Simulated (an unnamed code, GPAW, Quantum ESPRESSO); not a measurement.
# Angle-resolved view of bilayer P, part 5 of 9

Wanted: the bands by layer, the work function or ionisation potential, and valence spectra of bilayer P.

unnamed code, Quantum ESPRESSO 7.5 and GPAW 26.7.0; DFT, LDA, plane-wave PAW, default files, scalar-relativistic (the session's first sound run).

So far, work function, upper face (eV): step 3 (relaxing the atoms, LDA) 4.73; step 4 (layer-resolved bands, DOS and potential, LDA) 4.59; step 6 (Quantum ESPRESSO: planar potential) 4.59.

**7. Projected DOS and spectra**

Level of this step: DFT, LDA, plane waves, ultrasoft GBRV pseudopotentials, scalar-relativistic (Quantum ESPRESSO).

projwfc.x splits the states by atom and shell, which the spectra need, since each shell has its own cross section.

Input file projwfc.in:

```
&projwfc
  prefix = 'pes'
  outdir = './tmp'
  filpdos = 'pes'
  ngauss = 0
  degauss = 0.00882
  DeltaE = 0.05
  Emin = -28.93
  Emax = 13.07
/
```

Run with:

```bash
> OMP_NUM_THREADS=1 mpirun -n 4 projwfc.x -in projwfc.in > projwfc.out
```

Log:

```text
[banner, memory and clock lines left out]
Program PROJWFC v.7.5 starts

          URL

     ./tmp/pes.save/

     IMPORTANT: XC functional enforced from input :
     Exchange-correlation= PZ
                           (   1   1   0   0   0   0   0)
     Any further DFT definition will be discarded
     Please, verify this is what you really want

     negative rho (up, down):  3.494E-04 0.000E+00

     Gaussian broadening (read from input): ngauss,degauss=   0    0.008820

     Calling projwave ....
     one sub-group per band group will be used

     linear algebra parallelized on   4 procs

  Problem Sizes
  natomwfc =           32
  nx       =           16
  nbnd     =           30
  nkstot   =           20
  npwx     =         2437
  nkb      =          144

     Atomic states used for projection
     (read from pseudopotential files):

     state #   1: atom   1 (P  ), wfc  1 (l=0 m= 1)
     state #   2: atom   1 (P  ), wfc  2 (l=1 m= 1)
     state #   3: atom   1 (P  ), wfc  2 (l=1 m= 2)
     state #   4: atom   1 (P  ), wfc  2 (l=1 m= 3)
     state #   5: atom   2 (P  ), wfc  1 (l=0 m= 1)
     state #   6: atom   2 (P  ), wfc  2 (l=1 m= 1)
     state #   7: atom   2 (P  ), wfc  2 (l=1 m= 2)
     state #   8: atom   2 (P  ), wfc  2 (l=1 m= 3)
     state #   9: atom   3 (P  ), wfc  1 (l=0 m= 1)
     state #  10: atom   3 (P  ), wfc  2 (l=1 m= 1)
     state #  11: atom   3 (P  ), wfc  2 (l=1 m= 2)
     state #  12: atom   3 (P  ), wfc  2 (l=1 m= 3)
     state #  13: atom   4 (P  ), wfc  1 (l=0 m= 1)
     state #  14: atom   4 (P  ), wfc  2 (l=1 m= 1)
     state #  15: atom   4 (P  ), wfc  2 (l=1 m= 2)
     state #  16: atom   4 (P  ), wfc  2 (l=1 m= 3)
[...]
state #  25: atom   7 (P  ), wfc  1 (l=0 m= 1)
     state #  26: atom   7 (P  ), wfc  2 (l=1 m= 1)
     state #  27: atom   7 (P  ), wfc  2 (l=1 m= 2)
     state #  28: atom   7 (P  ), wfc  2 (l=1 m= 3)
     state #  29: atom   8 (P  ), wfc  1 (l=0 m= 1)
     state #  30: atom   8 (P  ), wfc  2 (l=1 m= 1)
     state #  31: atom   8 (P  ), wfc  2 (l=1 m= 2)
     state #  32: atom   8 (P  ), wfc  2 (l=1 m= 3)

 k =   0.0000000000  0.0000000000  0.0000000000
==== e(   1) =   -14.96451 eV ====
     psi = 0.134*[#   9]+0.134*[#  13]+0.134*[#  17]+0.134*[#  21]+0.095*[#   1]
          +0.095*[#   5]+0.095*[#  25]+0.095*[#  29]+0.014*[#   2]+0.014*[#   6]
          +0.014*[#  26]+0.014*[#  30]+0.003*[#  11]+0.003*[#  15]+0.003*[#  19]
          +0.003*[#  23]+0.002*[#  10]+0.002*[#  14]+0.002*[#  18]+0.002*[#  22]
          +0.002*[#   3]+0.002*[#   7]+0.002*[#  27]+0.002*[#  31]
    |psi|^2 = 0.998
==== e(   2) =   -14.68739 eV ====
     psi = 0.115*[#   1]+0.115*[#   5]+0.115*[#  25]+0.115*[#  29]+0.091*[#   9]
          +0.091*[#  13]+0.091*[#  17]+0.091*[#  21]+0.027*[#  10]+0.027*[#  14]
          +0.027*[#  18]+0.027*[#  22]+0.010*[#   2]+0.010*[#   6]+0.010*[#  26]
          +0.010*[#  30]+0.003*[#   3]+0.003*[#   7]+0.003*[#  27]+0.003*[#  31]
          +0.003*[#  11]+0.003*[#  15]+0.003*[#  19]+0.003*[#  23]
    |psi|^2 = 0.998
==== e(   3) =   -12.38470 eV ====
     psi = 0.112*[#   1]+0.112*[#   5]+0.112*[#  25]+0.112*[#  29]+0.076*[#   9]
          +0.076*[#  13]+0.076*[#  17]+0.076*[#  21]+0.027*[#  10]+0.027*[#  14]
          +0.027*[#  18]+0.027*[#  22]+0.016*[#   3]+0.016*[#   7]+0.016*[#  27]
          +0.016*[#  31]+0.012*[#  11]+0.012*[#  15]+0.012*[#  19]+0.012*[#  23]
          +0.006*[#   2]+0.006*[#   6]+0.006*[#  26]+0.006*[#  30]
    |psi|^2 = 0.995
==== e(   4) =   -11.80170 eV ====
     psi = 0.106*[#   9]+0.106*[#  13]+0.106*[#  17]+0.106*[#  21]+0.092*[#   1]
          +0.092*[#   5]+0.092*[#  25]+0.092*[#  29]+0.021*[#  11]+0.021*[#  15]
          +0.021*[#  19]+0.021*[#  23]+0.017*[#   3]+0.017*[#   7]+0.017*[#  27]
          +0.017*[#  31]+0.011*[#   2]+0.011*[#   6]+0.011*[#  26]+0.011*[#  30]
          +0.001*[#  10]+0.001*[#  14]+0.001*[#  18]+0.001*[#  22]
    |psi|^2 = 0.993
==== e(   5) =    -8.68444 eV ====
     psi = 0.095*[#   9]+0.095*[#  13]+0.095*[#  17]+0.095*[#  21]+0.077*[#   1]
          +0.077*[#   5]+0.077*[#  25]+0.077*[#  29]+0.028*[#  11]+0.028*[#  15]
          +0.028*[#  19]+0.028*[#  23]+0.022*[#   3]+0.022*[#   7]+0.022*[#  27]
          +0.022*[#  31]+0.017*[#   2]+0.017*[#   6]+0.017*[#  26]+0.017*[#  30]
          +0.010*[#  10]+0.010*[#  14]+0.010*[#  18]+0.010*[#  22]
    |psi|^2 = 0.992
==== e(   6) =    -8.52316 eV ====
     psi = 0.086*[#   1]+0.086*[#   5]+0.086*[#  25]+0.086*[#  29]+0.081*[#   9]
          +0.081*[#  13]+0.081*[#  17]+0.081*[#  21]+0.024*[#   3]+0.024*[#   7]
[...]
+0.017*[#   2]+0.017*[#   6]+0.017*[#  26]+0.017*[#  30]
    |psi|^2 = 0.993
==== e(   7) =    -6.02173 eV ====
     psi = 0.148*[#  10]+0.148*[#  14]+0.148*[#  18]+0.148*[#  22]+0.052*[#   2]
[...]
+0.007*[#  29]
    |psi|^2 = 0.985
==== e(   8) =    -5.25837 eV ====
     psi = 0.106*[#   2]+0.106*[#   6]+0.106*[#  26]+0.106*[#  30]+0.089*[#  11]
[...]
+0.003*[#   9]+0.003*[#  13]+0.003*[#  17]+0.003*[#  21]
    |psi|^2 = 0.978
==== e(   9) =    -4.49612 eV ====
     psi = 0.085*[#   1]+0.085*[#   5]+0.085*[#  25]+0.085*[#  29]+0.076*[#   9]
[...]
+0.005*[#   2]+0.005*[#   6]+0.005*[#  26]+0.005*[#  30]
    |psi|^2 = 0.991
==== e(  10) =    -4.47073 eV ====
     psi = 0.115*[#  11]+0.115*[#  15]+0.115*[#  19]+0.115*[#  23]+0.082*[#   2]
[...]
|psi|^2 = 0.980
==== e(  11) =    -3.87290 eV ====
     psi = 0.147*[#   3]+0.147*[#   7]+0.147*[#  27]+0.147*[#  31]+0.048*[#  10]
[...]
+0.003*[#   2]+0.003*[#   6]+0.003*[#  26]+0.003*[#  30]
    |psi|^2 = 0.975
==== e(  12) =    -3.63604 eV ====
     psi = 0.092*[#   9]+0.092*[#  13]+0.092*[#  17]+0.092*[#  21]+0.090*[#   1]
[...]
+0.005*[#  10]+0.005*[#  14]+0.005*[#  18]+0.005*[#  22]
    |psi|^2 = 0.995
==== e(  13) =    -3.34431 eV ====
     psi = 0.146*[#  12]+0.146*[#  16]+0.146*[#  20]+0.146*[#  24]+0.100*[#   4]
          +0.100*[#   8]+0.100*[#  28]+0.100*[#  32]
    |psi|^2 = 0.982
==== e(  14) =    -3.11991 eV ====
     psi = 0.136*[#   4]+0.136*[#   8]+0.136*[#  28]+0.136*[#  32]+0.109*[#  12]
          +0.109*[#  16]+0.109*[#  20]+0.109*[#  24]
    |psi|^2 = 0.980
==== e(  15) =    -1.71048 eV ====
     psi = 0.140*[#   3]+0.140*[#   7]+0.140*[#  27]+0.140*[#  31]+0.071*[#  11]
[...]
|psi|^2 = 0.977
==== e(  16) =    -1.60560 eV ====
     psi = 0.143*[#   4]+0.143*[#   8]+0.143*[#  28]+0.143*[#  32]+0.099*[#  12]
          +0.099*[#  16]+0.099*[#  20]+0.099*[#  24]
    |psi|^2 = 0.966
[...]
+0.106*[#   8]+0.106*[#  28]+0.106*[#  32]
[...]
+0.002*[#  11]+0.002*[#  15]+0.002*[#  19]+0.002*[#  23]
[...]
+0.013*[#   3]+0.013*[#   7]+0.013*[#  27]+0.013*[#  31]
[...]
+0.006*[#  10]+0.006*[#  14]+0.006*[#  18]+0.006*[#  22]
[...]
+0.026*[#  29]
[...]
+0.097*[#   8]+0.097*[#  28]+0.097*[#  32]
[...]
+0.112*[#  16]+0.112*[#  20]+0.112*[#  24]
[...]
psi = 0.005*[#   2]+0.005*[#   6]+0.005*[#  26]+0.005*[#  30]
[...]
psi = 0.002*[#  11]+0.002*[#  15]+0.002*[#  19]+0.002*[#  23]
[...]
k =   0.0000000000  0.1650622663  0.0000000000
[...]
+0.002*[#  27]+0.002*[#  31]
[...]
+0.002*[#  19]+0.002*[#  23]
[...]
+0.004*[#  20]+0.004*[#  24]
[...]
+0.001*[#  18]+0.001*[#  22]
[...]
+0.002*[#  20]+0.002*[#  24]
[...]
+0.003*[#  28]+0.003*[#  32]
[...]
+0.001*[#  20]+0.001*[#  24]
[...]
+0.006*[#  27]+0.006*[#  30]+0.006*[#  31]
[...]
+0.003*[#   6]+0.003*[#  26]+0.003*[#  30]
[...]
+0.001*[#   7]+0.001*[#  27]+0.001*[#  31]
[...]
+0.002*[#  14]+0.002*[#  18]+0.002*[#  22]
[...]
+0.004*[#   2]+0.004*[#   6]+0.004*[#  26]+0.004*[#  30]
[...]
+0.007*[#  13]+0.007*[#  17]+0.007*[#  21]
[...]
+0.001*[#   9]+0.001*[#  13]+0.001*[#  17]+0.001*[#  21]
[...]
+0.001*[#   1]+0.001*[#   5]+0.001*[#  25]+0.001*[#  29]
[...]
+0.001*[#   7]+0.001*[#  27]+0.001*[#  31]
[...]
+0.002*[#   8]+0.002*[#  28]+0.002*[#  32]
[...]
+0.001*[#  15]+0.001*[#  19]+0.001*[#  23]
[...]
+0.003*[#  14]+0.003*[#  18]+0.003*[#  22]
[...]
+0.004*[#   6]+0.004*[#  26]+0.004*[#  30]
[...]
psi = 0.002*[#  11]+0.002*[#  15]+0.002*[#  19]+0.002*[#  23]
[...]
k =   0.0000000000  0.3301245326  0.0000000000
[...]
+0.001*[#  27]+0.001*[#  31]
[...]
+0.002*[#  19]+0.002*[#  23]
[...]
+0.004*[#  26]+0.004*[#  30]
[...]
+0.005*[#  19]+0.005*[#  23]
[...]
+0.007*[#  27]+0.007*[#  31]
[...]
+0.002*[#  19]+0.002*[#  23]
[...]
+0.004*[#  17]+0.004*[#  21]
[...]
+0.005*[#  28]+0.005*[#  32]
[...]
+0.002*[#  27]+0.002*[#  31]
[...]
+0.010*[#  21]
[...]
k =   0.0000000000  0.4951867989  0.0000000000
[...]
k =   0.0000000000 -0.6602490653  0.0000000000
[...]
k =   0.1666666667  0.0000000000  0.0000000000
[...]
+0.005*[#   1]+0.005*[#   5]+0.005*[#  25]+0.005*[#  29]
[...]
+0.017*[#   1]+0.017*[#   5]+0.017*[#  25]+0.017*[#  29]
[...]
+0.001*[#   2]+0.001*[#   6]+0.001*[#  26]+0.001*[#  30]
[...]
+0.012*[#   1]+0.012*[#   5]+0.012*[#  25]+0.012*[#  29]
[...]
+0.002*[#   2]+0.002*[#   6]+0.002*[#  26]+0.002*[#  30]
[...]
k =   0.1666666667  0.1650622663  0.0000000000
[...]
==== e(  23) =
[... cut ...]
.020*[#   4]+0.020*[#   8]
[...]
+0.003*[#   9]+0.003*[#  13]+0.003*[#  17]+0.003*[#  21]
[...]
k =   0.3333333333 -0.6602490653  0.0000000000
[...]
+0.001*[#  15]+0.001*[#  19]+0.001*[#  23]
[...]
+0.001*[#  15]+0.001*[#  19]+0.001*[#  23]
[...]
+0.011*[#   2]+0.011*[#   6]+0.011*[#  26]+0.011*[#  30]
[...]
+0.011*[#   2]+0.011*[#   6]+0.011*[#  26]+0.011*[#  30]
[...]
+0.008*[#  20]+0.008*[#  24]
[...]
+0.008*[#  20]+0.008*[#  24]
[...]
+0.007*[#  28]+0.007*[#  32]
[...]
+0.007*[#  28]+0.007*[#  32]
[...]
+0.008*[#  27]+0.008*[#  31]
[...]
+0.008*[#  27]+0.008*[#  31]
[...]
+0.003*[#   7]+0.003*[#  27]+0.003*[#  31]
    |psi|^2 = 0.679
==== e(  24) =     3.07604 eV ====
     psi = 0.072*[#  10]+0.072*[#  14]+0.072*[#  18]+0.072*[#  22]+0.049*[#   2]
[...]
+0.003*[#   7]+0.003*[#  27]+0.003*[#  31]
    |psi|^2 = 0.679
==== e(  25) =     3.28222 eV ====
     psi = 0.066*[#  11]+0.066*[#  15]+0.066*[#  19]+0.066*[#  23]+0.044*[#   3]
[...]
+0.001*[#  13]+0.001*[#  17]+0.001*[#  21]
    |psi|^2 = 0.802
==== e(  26) =     3.28222 eV ====
     psi = 0.066*[#  11]+0.066*[#  15]+0.066*[#  19]+0.066*[#  23]+0.044*[#   3]
[...]
+0.001*[#  13]+0.001*[#  17]+0.001*[#  21]
    |psi|^2 = 0.802
==== e(  27) =     3.98261 eV ====
     psi = 0.048*[#  11]+0.048*[#  15]+0.048*[#  19]+0.048*[#  23]+0.046*[#   3]
[...]
+0.001*[#   5]+0.001*[#  25]+0.001*[#  29]
    |psi|^2 = 0.738
==== e(  28) =     3.98262 eV ====
     psi = 0.048*[#  11]+0.048*[#  15]+0.048*[#  19]+0.048*[#  23]+0.047*[#   3]
[...]
+0.001*[#   5]+0.001*[#  25]+0.001*[#  29]
    |psi|^2 = 0.739
==== e(  29) =     5.23398 eV ====
     psi = 0.040*[#   4]+0.040*[#   8]+0.040*[#  28]+0.040*[#  32]+0.038*[#   3]
[...]
+0.028*[#  24]+0.013*[#   2]+0.013*[#   6]+0.013*[#  26]+0.013*[#  30]
          +0.007*[#  10]+0.007*[#  14]+0.007*[#  18]+0.007*[#  22]+0.007*[#   1]
          +0.007*[#   5]+0.007*[#  25]+0.007*[#  29]+0.002*[#   9]+0.002*[#  13]
          +0.002*[#  17]+0.002*[#  21]
    |psi|^2 = 0.687
==== e(  30) =     5.23398 eV ====
     psi = 0.040*[#   4]+0.040*[#   8]+0.040*[#  28]+0.040*[#  32]+0.038*[#   3]
          +0.038*[#   7]+0.038*[#  27]+0.038*[#  31]+0.037*[#  11]+0.037*[#  15]
          +0.037*[#  19]+0.037*[#  23]+0.028*[#  12]+0.028*[#  16]+0.028*[#  20]
          +0.028*[#  24]+0.013*[#   2]+0.013*[#   6]+0.013*[#  26]+0.013*[#  30]
          +0.007*[#  10]+0.007*[#  14]+0.007*[#  18]+0.007*[#  22]+0.007*[#   1]
          +0.007*[#   5]+0.007*[#  25]+0.007*[#  29]+0.002*[#   9]+0.002*[#  13]
          +0.002*[#  17]+0.002*[#  21]
    |psi|^2 = 0.687

 k =  -0.5000000000  0.0000000000  0.0000000000
==== e(   1) =   -13.60945 eV ====
     psi = 0.130*[#   9]+0.130*[#  13]+0.130*[#  17]+0.130*[#  21]+0.054*[#   1]
```

This step gave:

```yaml
share_of_occupied_states_in_no_projected_shell: 0.0161 of the occupied states in the window
dos_at_the_fermi_level: 0.9169 states/eV/cell
```

The DOS has structure finer than the step of the table below, so its rows give means over 0.5 eV, whole bins alone (the curve runs from -16.4 to 2.33 eV). Peaks (eV: height): total -5.77: 5.74, -4.17: 7.67, -3.67: 5.32, -2.47: 5.13, -1.77: 5.75, 0.93: 5.5, 2.13: 9; P 3p -5.77: 5.06, -5.47: 4.37, -4.17: 6.64, -3.67: 4.72, -2.47: 4.18, -1.67: 4.72, 2.23: 6.43; P 3s -15.17: 1.57, -14.47: 1.75, -13.87: 2.05, -13.17: 2.97, -10.47: 2.59, -9.87: 2.32, -8.87: 1.56.

The DOS by E, zero at the Fermi level; means over each step; values in states/eV/cell:

```
E (eV)  total    P 3p    P 3s
 -16.0  0.534  0.0737   0.459
 -15.5   1.45   0.302    1.14
 -15.0   1.63   0.414    1.21
 -14.5   1.85   0.511    1.34
 -14.0   2.09   0.591    1.49
 -13.5   2.00   0.534    1.45
 -13.0   3.27   0.900    2.36
 -12.5   2.06   0.520    1.53
 -12.0  0.986   0.291   0.690
 -11.5  0.607   0.219   0.385
 -11.0  0.660   0.251   0.403
 -10.5   2.82    1.12    1.67
 -10.0   3.46    1.37    2.06
  -9.5   2.09   0.876    1.20
  -9.0   1.73   0.744   0.964
  -8.5   1.40   0.661   0.722
  -8.0  0.814   0.412   0.392
  -7.5   1.04   0.592   0.433
  -7.0   2.14    1.76   0.356
  -6.5   3.01    2.69   0.274
  -6.0   4.41    4.00   0.335
  -5.5   4.59    3.84   0.671
  -5.0   3.28    2.69   0.536
  -4.5   3.46    2.92   0.484
  -4.0   5.35    4.64   0.595
  -3.5   4.39    3.90   0.385
  -3.0   3.51    3.04   0.375
  -2.5   4.50    3.74   0.616
  -2.0   4.30    3.55   0.632
  -1.5   4.36    3.62   0.612
  -1.0   1.56    1.31   0.203
  -0.5  0.423   0.352  0.0573
   0.0  0.627   0.522  0.0608
   0.5   2.64    1.89   0.391
   1.0   4.49    3.15   0.707
   1.5   4.37    3.23   0.575
   2.0   7.31    5.17   0.751
```

(Continued in part 6 of 9.)

[Logs are printed without paths, hosts, clocks, repeated set-up lines and the standing remarks that a program may print on its own settings, such as how far it seeks lower states.]

[Hosts, paths, dates, database ids (printed as entryN), source tags and the programs' standing remarks are cut or masked in the printed files.]

[Maps of the electrostatic potential energy from the unnamed code leave out the sawtooth potential of an applied field or a dipole correction, so their vacuum need not be flat; work functions include it.]
